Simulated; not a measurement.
# AlNi (Pm-3m): energy less the reference against strain, fitted and tested on a withheld row

The database entry behind the starting cell differs from later determinations by our own check (about 0.2 % short), so it need not match the best structure at ambient conditions.

System: AlNi (Pm-3m), 1 Al and 1 Ni in the cell. From the study “AlNi (Pm-3m): modes against uniaxial strain along [110]”.

Method: DFT PBEsol, scalar-relativistic, plane waves, PAW; PAW set soft_1. Settings shared by all rows: cutoff 420 eV. The runs are without spin polarisation, although the cell has an odd electron count. The PAW files were made for PBE; the program adapts parts of them to the functional of the run, but their partial waves stay those of PBE, an approximation that was not tested in this session. Only the zone centre was solved, so an instability at another wavevector cannot show here.

Stress is positive in compression; energies are extrapolated to zero smearing, and E0 is that at rest; the edges not held and the atoms are relaxed in each cell; all runs use 16×16×16 k points and Methfessel-Paxton smearing of 0.2 eV.

Computed values, one withheld:

| strain (%) | energy less the reference (meV/atom) |
| --- | --- |
| -4 | 12.99 |
| -3 | 7.44 |
| -2 | 3.36 |
| -1 | 0.85 |
| 0 | 0.00 |
| 1 | 0.86 |
| 2 | ? |
| 3 | 7.41 |
| 4 | 12.80 |

Q: Choose a law, fit it, and give the withheld energy less the reference (strain = 2 %).

**Law.** Counted from rest, the energy starts with the square of the strain, and a cubic term holds the first anharmonic part. In symbols, E = c2 x² + c3 x³, x in %, with energy less the reference in meV/atom.

**Fit.** Least squares on 7 rows gives c2 = 0.81126 and c3 = -0.0014285.

| strain (%) | computed | fit | computed − fit |
| --- | --- | --- | --- |
| -4 | 12.99 | 13.072 | -0.082 |
| -3 | 7.44 | 7.340 | 0.100 |
| -2 | 3.36 | 3.256 | 0.104 |
| -1 | 0.85 | 0.813 | 0.037 |
| 1 | 0.86 | 0.810 | 0.050 |
| 3 | 7.41 | 7.263 | 0.147 |
| 4 | 12.80 | 12.889 | -0.089 |

The cubic term is negative, so stretching costs less than compression of the same size.

**Prediction.** At strain = 2 % the law predicts 3.234 meV/atom. The computed value is 3.37 meV/atom, 0.136 above the prediction. The row lies between fitted rows, so this is an interpolation. The miss is 1.5 times the rms residual of the fit, 0.093.

Measured cost of this study's runs, whether or not they are used above (PBEsol, AlNi, 2 atoms, cutoff 420 eV), all on 4 threads of Intel Xeon Platinum 8488C (Sapphire Rapids), shared host:

| run | k-mesh | runs | wall time |
| --- | --- | --- | --- |
| cell relaxation | 14×14×14 | 1 | 3.1 s |
| cell relaxation | 16×16×16 | 9 | 2.6 to 14 s each |
| DFPT phonons | 16×16×16 | 9 | 9.4 to 37 s each |

[Hosts, paths, dates, database ids (printed as entryN), source tags and the programs' standing remarks are cut or masked in the printed files.]
